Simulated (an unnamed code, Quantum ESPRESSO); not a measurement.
# Bands by layer and vacuum level of monolayer InSe, part 2 of 6

How far below the vacuum do the levels of monolayer InSe lie, and where along the normal do they sit?

What experiments report for this system:
- Band energy, depth of valence band inversion: VBM (along Gamma-K) above the upper valence band at Gamma: 50 meV (micro-ARPES; exfoliated monolayer under graphene; 100 K; Noisy data; graphene-covered monolayer; inversion depth small compared with its uncertainty). “Indirect to direct gap crossover in two-dimensional InSe revealed by ARPES”, 2019, arxiv:1901.06943.

The unnamed code and Quantum ESPRESSO 7.5; DFT, LDA, plane-wave PAW, default files, scalar-relativistic (the session's first sound run).

So far, gap on the k-mesh (eV): step 2 (the crystal that the slab is cut from) 0.500.

## (4) Bands by layer

The main run: bands along the zone's path, the projected DOS and the planar potential.

input.yaml reads:

```yaml
crystal:
  lattice:
    - [4.0473293148, 3.0e-10, 0.0]
    - [-2.0236646577, 3.505090004, 0.0]
    - [0.0, 0.0, 20.3078746405]
  atoms:
    - { symbol: Se, position: [0.3333333333, 0.6666666667, 0.6265272715] }
    - { symbol: In, position: [0.0, 0.0, 0.5669656714] }
    - { symbol: In, position: [0.0, 0.0, 0.4330343286] }
    - { symbol: Se, position: [0.3333333333, 0.6666666667, 0.3734727285] }
kpoints:
  mp_grid: { grid: [6, 6, 1] }
scf:
  occupations: { method: fermi_dirac, width: 0.02 }
  n_extra_bands: 8
hamiltonian:
  xc: lda
  pseudopotentials: { kind: paw }
output:
  forces: true
  write_potential: true
  volumetric_format: []
  efg: { contact_densities: true }
  dos:
    projected: true
    de: 0.05
    e_range: [-30, 12]
    method: { smearing: { sigma: 0.12, scheme: gaussian } }
  eigenstates:
    kpoints:
      - [0.33333333, 0.33333333, 0.0]
      - [0.31666667, 0.31666667, 0.0]
      - [0.3, 0.3, 0.0]
      - [0.28333333, 0.28333333, 0.0]
      - [0.26666667, 0.26666667, 0.0]
      - [0.25, 0.25, 0.0]
      # [... 40 more points ...]
      - [0.36666667, 0.26666667, 0.0]
      - [0.35, 0.3, 0.0]
    e_range: [-8.0, 6.0]
    unfold:
      supercell_matrix: [[1, 0, 0], [0, 1, 0], [0, 0, 1]]
      layers:
        axis: 3
        edges: [0.176505, 0.437555, 0.562445, 0.564083, 0.823495]
```

On the command line:

```sh
$ dft run input.yaml --threads 8 --pin off --max-ram 14336MiB --backend cpu --events-out ev --progress --plain --runs-dir out
```

Numbers of over 12 decimals in the logs are rounded to 6 here.

What it wrote:

```text
[...]
Crystal: 4 atoms, lattice volume = 288.093 Å³
Basis set: ecut = 420 eV, 5635 PW (Γ)
Bands: 37, of which v1, the nominal top of the filled ones, is band 29 counted from 1 (28 counted from 0)
Symmetry: 12 space group operations
[...]
k-points: 7 of 36 (time reversal used)
[...]
SCF iter   1: F=—  HF=-21682.581208 eV  |F-HF|=—  |Δ(HF+E_count)|=         —  Δρ=4.55e-3  dr2=7.15e-2  ethr=1.77e-3  ⟨swp⟩=8.0  Hψ=1250  notcnv=0
[...]
SCF iter   7: F=-21682.563802 eV  HF=-21682.563802 eV  |F-HF|=2.44e-9  |Δ(HF+E_count)|=   6.06e-8  Δρ=1.99e-6  dr2=9.29e-9  ethr=1.72e-10  ⟨swp⟩=17.4  Hψ=2210  notcnv=0
SCF 1 converged in 7 iterations: F = -21682.563802 eV  dr2 = 9.29e-9
[...]
SCF converged after 7 iterations
Free energy (F): -21682.563802 eV
[...]
Internal energy: -21682.563802 eV  (E = F + TS)
E sigma→0 (E₀):  -21682.563802 eV
Fermi energy:    -0.376256 eV
[...]
--- Forces (eV/Å), atoms counted from 1 ---
  atom   1  Se     0.00000000     0.00000000     0.07754949
  atom   2  In    -0.00000000    -0.00000000     0.06087019
  atom   3  In     0.00000000    -0.00000000    -0.06087019
  atom   4  Se     0.00000000     0.00000000    -0.07754949
  max |Σ_I F_I| component: 1.39e-17 eV/Å
[...]
atom   1  Se V_zz =   -11.199295   η = 0.0000   by run symmetry: allowed
            electrostatic potential = -4701.369550 V   contact ρ = 261630.575330 e/Å³
  atom   2  In V_zz =   -11.596725   η = 0.0000   by run symmetry: allowed
            electrostatic potential = -7927.191771 V   contact ρ = 1128476.811214 e/Å³
  atom   3  In V_zz =   -11.596725   η = 0.0000   by run symmetry: allowed
            electrostatic potential = -7927.191771 V   contact ρ = 1128476.811214 e/Å³
  atom   4  Se V_zz =   -11.199295   η = 0.0000   by run symmetry: allowed
            electrostatic potential = -4701.369550 V   contact ρ = 261630.575330 e/Å³
--- Band table (eV; the first three rows and the last of 7) ---
  k-point 0: bands = [... 25 lower, -1.7836, -1.6857, -1.6857, -1.0997, 0.2145, 1.3966, 3.6519, 3.6519, ... 4 higher]
  k-point 1: bands = [... 25 lower, -2.6657, -2.1059, -1.9664, -1.0029, 1.2767, 2.0796, 3.0770, 3.9402, ... 4 higher]
  k-point 2: bands = [... 25 lower, -2.8044, -2.6403, -2.4417, -1.4353, 1.2477, 1.4495, 3.4724, 3.6435, ... 4 higher]
  k-point 6: bands = [... 25 lower, -4.0565, -2.9137, -2.3762, -2.2517, 1.5100, 2.1838, 3.0547, 4.1290, ... 4 higher]
```

Wall time 3.9 s (8 threads of INTEL XEON PLATINUM 8581C at 2.10GHz (Emerald Rapids), shared host); peak memory 1.1 GiB.

This step gave:

| Item | Value |
| --- | --- |
| free energy | -21682.5638 eV |
| Fermi energy | -0.3763 eV |
| share of occupied states in no projected shell | 0.0029 of the occupied states in the window |

A(k,E), total over k along the path and E. Zero: valence-band maximum.

Ten even steps from '_' (0.0 eV⁻¹) to '@' (6.8 eV⁻¹), each cell a mean:
```
__________________..::======::::..========::::..::++--______
::::::::::::::::__..::______::::::______..::::--::::::::::::
______________..==::________________________________________
..::--========--__....______::::::..________________..::::..
::::..__________::..__::::..____::--====----....--==--::::::
__________________..::______....________..::::::..__________
______________________::::::________________________________
____________________________________________________________
________________......______......__________________________
________..::::::..__..::::::......::::::..__________________
____::::..______..==++@@@@@@**==--..____..::::::::::::..____
====::::......====----______----::======----------::::======
::::..__..++**----::__________..--::::----==========::::::::
____::++**--::::__________________::..______......::::..____
::----::__________..::::::::::::____..::::....____..::::::::
::..__________....______________..::____________________..::
__________....______________________....____________________
____..::::____________________________..::..________________
....________..........________........______::::::::..::::..
::::::::::....____................__....::::::::::::..::::::
____________________________________________________________
____________________________________________________________
```
Columns: k along the path (Å⁻¹) from 0 to 2.45; rows upwards: E (eV) from -7.07 to 4.85.

A(k,E), top over k along the path and E. Zero: valence-band maximum.

Values in eV⁻¹, 12 rows by 16 columns, each cell a mean:
```
0.18 0.22 0.23 0.36 0.17 0.46 0.52 0.54 0.47 0.67 0.65 0.66 0.63 0.84 0.39 0.18
0.32 0.43 0.53 0.55 0.64 0.29 0.03 0.10 0.34 0.07 0.03 0.03 0.04 0.04 0.21 0.33
0.23 0.21 0.09 0.18 0.41 0.36 0.39 0.37 0.41 0.64 0.66 0.66 0.60 0.63 0.34 0.23
0.01 0.01 0.01 0.01 0.02 0.28 0.44 0.43 0.07 0.02 0.02 0.04 0.04 0.02 0.01 0.01
0.01 0.01 0.02 0.11 0.27 0.29 0.32 0.31 0.27 0.20 0.03 0.02 0.01 0.01 0.01 0.01
0.07 0.29 0.27 0.25 0.37 1.07 1.95 1.47 0.78 0.33 0.38 0.30 0.29 0.28 0.16 0.06
0.92 0.50 0.63 1.19 1.30 0.72 0.08 0.38 0.96 1.13 1.24 1.26 1.26 1.03 0.76 0.92
0.43 0.92 1.04 0.55 0.28 0.19 0.33 0.26 0.17 0.41 0.38 0.34 0.30 0.58 0.74 0.42
0.45 0.20 0.04 0.28 0.36 0.20 0.08 0.12 0.30 0.38 0.08 0.03 0.02 0.03 0.19 0.44
0.43 0.39 0.40 0.17 0.02 0.01 0.01 0.01 0.01 0.04 0.38 0.35 0.30 0.30 0.38 0.45
0.39 0.31 0.29 0.24 0.21 0.18 0.16 0.16 0.21 0.23 0.27 0.32 0.52 0.47 0.36 0.40
0.02 0.02 0.01 0.01 0.01 0.01 0.01 0.01 0.01 0.01 0.01 0.02 0.03 0.03 0.02 0.02
```
Columns: k along the path (Å⁻¹) from 0 to 2.45; rows upwards: E (eV) from -7.07 to 4.85.

A(k,E), middle over k along the path and E. Zero: valence-band maximum.

Ten even steps from '0' (0.01 eV⁻¹) to '9' (1.34 eV⁻¹), each cell a mean:
```
000000011359996415666432594000
567556430250004530001334435655
110111147300000000000000000001
346898740010001233000000002343
864100001001110024564322486668
000000000110001100002344200000
000000000001110000000000000000
000000000000000000000000000000
000000001110001110000000000000
000023431112221113342000000000
025410000112221100002455554210
652110011110001111111122222476
332012311100000011112222222333
002554220000000001100122221100
112100000122222100123221122211
110000011000000011000000000011
000001100000000000100000000000
000110000000000000001000000000
100001344432123454410011110111
444444222334543332244434433444
000000000000000000000000000000
000000000000000000000000000000
```
Columns: k along the path (Å⁻¹) from 0 to 2.45; rows upwards: E (eV) from -7.07 to 4.85.

Peaks of A(k,E) at the labelled points: for each region the eleven nearest the zero at most, each over 6 % of that point's highest, and the highest may be left out; weight and spread sum the levels within three half widths or 0.3 eV, so near peaks share levels. Peaks of the spectral function, the first 40 of 82 rows:

| point | weight on | E (eV) | A (1/eV) | weight near the peak | rms spread of levels (eV) |
| --- | --- | --- | --- | --- | --- |
| K | total | -5.83 | 6.266 | 1 | 0 |
| K | total | -4.97 | 6.165 | 1 | 0 |
| K | total | -3.41 | 6.282 | 1 | 0 |
| K | total | -3.05 | 6.511 | 1 | 0 |
| K | total | -1.91 | 6.464 | 1 | 0 |
| K | total | -1.37 | 7.319 | 2 | 0.062 |
| K | total | -1.25 | 7.307 | 2 | 0.062 |
| K | total | 2.51 | 6.316 | 1 | 0 |
| K | total | 3.19 | 6.431 | 1 | 0 |
| K | total | 4.07 | 6.211 | 1 | 0 |
| K | top | -5.83 | 2.055 | 0.327 | 0 |
| K | top | -4.97 | 2.752 | 0.447 | 0 |
| K | top | -3.41 | 2.612 | 0.415 | 0 |
| K | top | -3.05 | 2.95 | 0.454 | 0 |
| K | top | -1.91 | 2.421 | 0.375 | 0 |
| K | top | -1.37 | 3.006 | 0.673 | 0.06 |
| K | top | -1.25 | 1.933 | 0.673 | 0.06 |
| K | top | 2.51 | 1.335 | 0.21 | 0 |
| K | top | 3.19 | 2.182 | 0.34 | 0 |
| K | top | 4.07 | 1.323 | 0.212 | 0 |
| K | middle | -5.83 | 2.087 | 0.334 | 0 |
| K | middle | -4.97 | 0.616 | 0.099 | 0 |
| K | middle | -3.41 | 1.012 | 0.162 | 0 |
| K | middle | -3.05 | 0.573 | 0.086 | 0 |
| K | middle | -1.91 | 1.549 | 0.239 | 0 |
| K | middle | -1.25 | 3.407 | 0.64 | 0.049 |
| K | middle | 2.51 | 3.581 | 0.569 | 0 |
| K | middle | 3.19 | 1.989 | 0.307 | 0 |
| K | middle | 4.07 | 3.526 | 0.57 | 0 |
| Γ | total | -5.55 | 6.344 | 1 | 0 |
| Γ | total | -3.03 | 6.366 | 1 | 0 |
| Γ | total | -0.77 | 15.48 | 4 | 0.049 |
| Γ | total | -0.69 | 15.38 | 4 | 0.049 |
| Γ | total | -0.09 | 6.511 | 1 | 0 |
| Γ | total | 1.23 | 6.2 | 1 | 0 |
| Γ | total | 2.41 | 6.272 | 1 | 0 |
| Γ | total | 4.65 | 12.46 | 2 | 0 |
| Γ | top | -5.55 | 1.185 | 0.186 | 0 |
| Γ | top | -3.03 | 2.472 | 0.388 | 0 |
| Γ | top | -0.77 | 7.287 | 1.895 | 0.049 |

The DOS has structure finer than the step of the table below, so its rows give means over 0.5 eV, whole bins alone (the curve runs from -16.1 to 5.65 eV). Peaks (eV: height): total -13.85: 32.4, -11.65: 6.32, -1.65: 7.72, 5.05: 8.94; Se 4p -2.85: 2.60, -2.35: 3.45, -1.65: 6.33, -0.95: 2.70; In 5p -2.85: 1.70, 3.15: 1.61, 4.15: 3.39, 5.05: 4.86; Se 4s -14.25: 1.46, -11.95: 2.40, -11.65: 4.34; In 5s -5.85: 2.12, -5.55: 1.74, -4.95: 1.10, 2.95: 2.04.

DOS against E, zero at the valence-band maximum; means over each step; values in states/eV/cell:

| E (eV) | total | Se 4p | In 5p | Se 4s | In 5s | In 4d |
| --- | --- | --- | --- | --- | --- | --- |
| -15.0 | 0 | 0 | 0 | 0 | 0 | 0 |
| -14.5 | 3.58 | 0.0151 | 0.0468 | 0.360 | 0.00733 | 3.15 |
| -14.0 | 24.2 | 0.111 | 0.117 | 0.620 | 0.0378 | 23.3 |
| -13.5 | 12.2 | 0.0346 | 0.0224 | 0.0411 | 0.0203 | 12.0 |
| -13.0 | 0.144 | 9.8e-4 | 0.00530 | 0.0845 | 0.0244 | 0.0288 |
| -12.5 | 1.47 | 0.0149 | 0.176 | 0.932 | 0.164 | 0.177 |
| -12.0 | 2.94 | 0.0257 | 0.396 | 1.91 | 0.157 | 0.445 |
| -11.5 | 3.46 | 0.00957 | 0.433 | 2.38 | 0.0573 | 0.578 |
| -11.0 | 0.0133 | 0 | 0.00149 | 0.00941 | 1.4e-5 | 0.00242 |
| -10.5 | 0 | 0 | 0 | 0 | 0 | 0 |
| -10.0 | 0 | 0 | 0 | 0 | 0 | 0 |
| -9.5 | 0 | 0 | 0 | 0 | 0 | 0 |
| -9.0 | 0 | 0 | 0 | 0 | 0 | 0 |
| -8.5 | 0 | 0 | 0 | 0 | 0 | 0 |
| -8.0 | 0 | 0 | 0 | 0 | 0 | 0 |
| -7.5 | 0 | 0 | 0 | 0 | 0 | 0 |
| -7.0 | 0 | 0 | 0 | 0 | 0 | 0 |
| -6.5 | 6.2e-4 | 2.3e-4 | 3.2e-5 | 0 | 3.5e-4 | 0 |
| -6.0 | 1.57 | 0.537 | 0.0707 | 0.0312 | 0.915 | 0.00731 |
| -5.5 | 2.45 | 0.611 | 0.380 | 0.200 | 1.23 | 0.0119 |
| -5.0 | 1.78 | 0.887 | 0.236 | 0.0253 | 0.612 | 0.00577 |
| -4.5 | 0.762 | 0.384 | 0.0834 | 0.0404 | 0.243 | 0.00471 |
| -4.0 | 0.658 | 0.327 | 0.0498 | 0.0562 | 0.216 | 0.00445 |
| -3.5 | 0.674 | 0.363 | 0.0959 | 0.0518 | 0.156 | 0.00412 |
| -3.0 | 2.51 | 1.43 | 0.801 | 0.0711 | 0.171 | 0.0113 |
| -2.5 | 3.06 | 2.01 | 0.913 | 0.0360 | 0.0577 | 0.0199 |
| -2.0 | 3.80 | 2.86 | 0.769 | 0.0409 | 0.0779 | 0.0277 |
| -1.5 | 5.07 | 4.17 | 0.729 | 0.0499 | 0.0571 | 0.0399 |
| -1.0 | 3.08 | 2.10 | 0.765 | 0.0181 | 0.146 | 0.0232 |
| -0.5 | 1.29 | 0.865 | 0.290 | 0.0106 | 0.103 | 0.00818 |
| 0.0 | 1.28 | 0.940 | 0.199 | 0.00360 | 0.107 | 0.00705 |
| 0.5 | 0.00363 | 0.00277 | 4.7e-4 | 0 | 2.8e-4 | 0 |
| 1.0 | 0.0696 | 0.0212 | 0.0155 | 0.0109 | 0.0211 | 6.8e-5 |
| 1.5 | 0.0415 | 0.0127 | 0.00925 | 0.00651 | 0.0125 | 4.1e-5 |
| 2.0 | 1.18 | 0.348 | 0.429 | 0.0867 | 0.253 | 0.00357 |
| 2.5 | 2.96 | 0.992 | 1.07 | 0.155 | 0.585 | 0.0111 |
| 3.0 | 3.53 | 1.14 | 0.940 | 0.118 | 1.20 | 0.00708 |
| 3.5 | 0.218 | 0.0569 | 0.0966 | 0.00725 | 0.0494 | 7.0e-4 |
| 4.0 | 2.83 | 0.462 | 1.80 | 0.164 | 0.146 | 0.00608 |
| 4.5 | 2.41 | 0.406 | 1.26 | 0.0835 | 0.184 | 0.00400 |
| 5.0 | 6.07 | 1.06 | 3.47 | 0.138 | 0.340 | 0.00937 |

Sums over each group's atoms; a table of it gives point samples, which can step over narrow peaks. The DOS of the group by E, zero at the valence-band maximum; 7 of 10 lines; values in states/eV:

| E (eV) | layer 1: Se 4p | other layers: Se 4p | layer 2: In 5p | layer 3: In 5p | layer 1: Se 4s | other layers: Se 4s | layer 2: In 5s |
| --- | --- | --- | --- | --- | --- | --- | --- |
| -15 | 0 | 0 | 0 | 0 | 0 | 0 | 0 |
| -14 | 0.0587 | 0.0587 | 0.0567 | 0.0567 | 0.292 | 0.292 | 0.0202 |
| -13 | 3.8e-4 | 3.8e-4 | 0.00122 | 0.00122 | 0.0354 | 0.0354 | 0.0109 |
| -12 | 0.0143 | 0.0143 | 0.206 | 0.206 | 0.987 | 0.987 | 0.0865 |
| -11 | 0 | 0 | 9.1e-5 | 9.1e-5 | 5.9e-4 | 5.9e-4 | 0 |
| -10 | 0 | 0 | 0 | 0 | 0 | 0 | 0 |
| -9 | 0 | 0 | 0 | 0 | 0 | 0 | 0 |
| -8 | 0 | 0 | 0 | 0 | 0 | 0 | 0 |
| -7 | 0 | 0 | 0 | 0 | 0 | 0 | 0 |
| -6 | 0.271 | 0.271 | 0.0338 | 0.0338 | 0.0134 | 0.0134 | 0.458 |
| -5 | 0.519 | 0.519 | 0.137 | 0.137 | 0.0139 | 0.0139 | 0.356 |
| -4 | 0.198 | 0.198 | 0.0300 | 0.0300 | 0.0343 | 0.0343 | 0.131 |
| -3 | 0.739 | 0.739 | 0.426 | 0.426 | 0.0310 | 0.0310 | 0.0726 |
| -2 | 1.29 | 1.29 | 0.345 | 0.345 | 0.0191 | 0.0191 | 0.0402 |
| -1 | 1.16 | 1.16 | 0.413 | 0.413 | 0.00970 | 0.00970 | 0.0778 |
| 0 | 0.528 | 0.528 | 0.107 | 0.107 | 0.00173 | 0.00173 | 0.0590 |
| 1 | 0.00888 | 0.00888 | 0.00648 | 0.00648 | 0.00457 | 0.00457 | 0.00881 |
| 2 | 0.146 | 0.146 | 0.188 | 0.188 | 0.0360 | 0.0360 | 0.102 |
| 3 | 0.621 | 0.621 | 0.472 | 0.472 | 0.0640 | 0.0640 | 0.697 |
| 4 | 0.255 | 0.255 | 1.00 | 1.00 | 0.0929 | 0.0929 | 0.0857 |
| 5 | 0.598 | 0.598 | 1.96 | 1.96 | 0.0771 | 0.0771 | 0.195 |

Simulated valence spectra by photon energy, shown to 13 eV, since a deeper line would dwarf them at some energies; the 100 % can be that line's tail at the edge; this run's widths, added to any smearing of the DOS itself: Gaussian 0.1 eV, Lorentzian 0.2 eV plus 0.08 an eV of depth. The intensity by binding energy, zero at the valence-band maximum; values in % of the maximum within 13 eV:

| binding energy (eV) | 21.2 eV | 60 eV | 600 eV | 1486.7 eV | 9251.7 eV |
| --- | --- | --- | --- | --- | --- |
| -1 | 1.84 | 0.610 | 0.925 | 1.07 | 1.96 |
| 0 | 25.5 | 1.61 | 5.83 | 7.73 | 18.5 |
| 1 | 54.4 | 2.99 | 11.9 | 15.9 | 37.4 |
| 2 | 68.3 | 3.61 | 14.7 | 19.6 | 44.7 |
| 3 | 33.2 | 2.40 | 8.27 | 11.1 | 29.7 |
| 4 | 11.2 | 1.81 | 4.25 | 5.58 | 17.5 |
| 5 | 16.5 | 2.39 | 6.29 | 8.52 | 30.7 |
| 6 | 10.3 | 2.63 | 5.65 | 7.55 | 29.3 |
| 7 | 1.71 | 2.64 | 3.13 | 3.43 | 6.74 |
| 8 | 0.750 | 3.54 | 3.80 | 3.97 | 5.84 |
| 9 | 0.449 | 5.17 | 5.44 | 5.64 | 7.89 |
| 10 | 0.307 | 8.43 | 8.96 | 9.36 | 14.2 |
| 11 | - | 17.2 | 19.3 | 20.9 | 41.2 |
| 12 | - | 38.0 | 42.3 | 45.8 | 88.7 |

Maxima picked by a test of local sharpness, so broad peaks and shoulders can be missing; peaks within 0.45 eV of a curve's cut are left out. Valence peaks, by row:

| photon energy (eV) | binding energy (eV) | height (% of the maximum within 13 eV) | main shell | its share (%) |
| --- | --- | --- | --- | --- |
| 21.2 | 4.923 | 16.87 | Se 4p | 94.96 |
| 21.2 | 1.673 | 100 | Se 4p | 96.79 |
| 21.2 | 0.9734 | 55.03 | Se 4p | 94.96 |
| 21.2 | 0.1234 | 29.7 | Se 4p | 96.06 |
| 60 | 13.87 | 237 | In 4d | 99.84 |
| 60 | 1.673 | 4.828 | Se 4p | 56.02 |
| 600 | 13.87 | 233.3 | In 4d | 99.12 |
| 600 | 5.623 | 7.195 | Se 4p | 34.05 |
| 600 | 1.673 | 20.78 | Se 4p | 84.3 |
| 600 | 0.9734 | 12.02 | Se 4p | 78.64 |
| 600 | 0.1234 | 6.729 | Se 4p | 76.72 |
| 1487 | 13.87 | 230.4 | In 4d | 98.57 |
| 1487 | 5.623 | 9.995 | In 5s | 34.2 |
| 1487 | 1.673 | 27.68 | Se 4p | 84.72 |
| 1487 | 0.9734 | 16.1 | Se 4p | 78.66 |
| 1487 | 0.1234 | 8.968 | Se 4p | 77.09 |
| 9252 | 13.87 | 193.9 | In 4d | 90.45 |
| 9252 | 11.92 | 89.21 | Se 4s | 65.94 |
| 9252 | 5.623 | 42.11 | In 5s | 62.72 |
| 9252 | 2.773 | 33.42 | Se 4p | 56.89 |
| 9252 | 1.673 | 61.44 | Se 4p | 78.22 |
| 9252 | 0.9234 | 38.21 | Se 4p | 66.99 |
| 9252 | 0.1234 | 21.84 | Se 4p | 64.88 |

From the valence-band maximum. Table of planar mean, electrostatic potential by z:

| z (Å) | planar mean, electrostatic potential (eV) |
| --- | --- |
| 0 | 6.03 |
| 1 | 6.03 |
| 2 | 6.03 |
| 3 | 6.03 |
| 4 | 6.03 |
| 5 | 6.01 |
| 6 | 5.67 |
| 7 | 0.350 |
| 8 | -4.94 |
| 9 | -5.67 |
| 10 | 2.96 |
| 11 | -3.15 |
| 12 | -6.82 |
| 13 | -1.23 |
| 14 | 5.13 |
| 15 | 5.99 |
| 16 | 6.03 |
| 17 | 6.03 |
| 18 | 6.03 |
| 19 | 6.03 |
| 20 | 6.03 |

(Continued in part 3 of 6.)

[Logs are printed without paths, hosts, clocks, repeated set-up lines and the standing remarks that a program may print on its own settings, such as how far it seeks lower states.]

[Hosts, paths, dates, database ids (printed as entryN), source tags and the programs' standing remarks are cut or masked in the printed files.]

[Maps of the electrostatic potential energy from the unnamed code leave out the sawtooth potential of an applied field or a dipole correction, so their vacuum need not be flat; work functions include it.]
